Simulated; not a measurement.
# Direct or indirect: Cs2CdCl4 (I4/mmm)

```xyz
7
Lattice="-2.6300 2.6300 8.4400 2.6300 -2.6300 8.4400 2.6300 2.6300 -8.4400" Properties=species:S:1:pos:R:3 pbc="T T T"
Cs    0.0000    0.0000   10.8538
Cs    0.0000    0.0000    6.0262
Cd    0.0000    0.0000    0.0000
Cl    2.6300    0.0000    0.0000
Cl    0.0000    2.6300    0.0000
Cl    0.0000    0.0000   14.3649
Cl    0.0000    0.0000    2.5151
```

Method: PBE, independent particles, without spin-orbit coupling, line width 0.15 eV (Gaussian). The band structure gives a fundamental gap of 3.39 eV. The spectrum of vertical transitions near the edge:

| E (eV) | Im ε, E ∥ xy | Im ε, E ∥ z |
| --- | --- | --- |
| 2.94 | 0.00 | 0.00 |
| 3.06 | 0.00 | 0.00 |
| 3.18 | 0.00 | 0.00 |
| 3.30 | 0.00 | 0.00 |
| 3.42 | 0.00 | 0.00 |
| 3.54 | 0.00 | 0.00 |
| 3.66 | 0.00 | 0.00 |
| 3.78 | 0.01 | 0.00 |
| 3.90 | 0.07 | 0.04 |
| 4.02 | 0.26 | 0.21 |
| 4.14 | 0.54 | 0.46 |
| 4.26 | 0.82 | 0.65 |
| 4.38 | 1.04 | 0.77 |
| 4.50 | 1.19 | 0.83 |
| 4.62 | 1.29 | 0.83 |
| 4.74 | 1.31 | 0.80 |
| 4.86 | 1.29 | 0.75 |
| 4.98 | 1.23 | 0.71 |
| 5.10 | 1.18 | 0.67 |
| 5.22 | 1.14 | 0.65 |

**Question.** Is the gap direct or indirect, and about where do vertical transitions set in?

**Answer.** Indirect, by the band path, whose least direct gap is 3.97 eV. The curves fit this: they stay near zero above 3.39 eV and rise only from about 4.0 eV, though a forbidden direct transition would look alike. Lines are broadened by 0.15 eV, which spreads the edge, and phonons, which would give weak absorption from the fundamental gap up, are left out.

Wall times of the underlying runs (PBE, Cs2CdCl4, 7 atoms, k-mesh 6×6×6, cutoff 420 eV), all on 4 threads of Intel Xeon Platinum 8488C (Sapphire Rapids), shared host:

| run | dense mesh | wall time |
| --- | --- | --- |
| SCF and bands | – | 13 s |
| SCF and optical response | 6×6×6 | 60 s |

[Logs are printed without paths, hosts, clocks, repeated set-up lines and the standing remarks that a program may print on its own settings, such as how far it seeks lower states.]
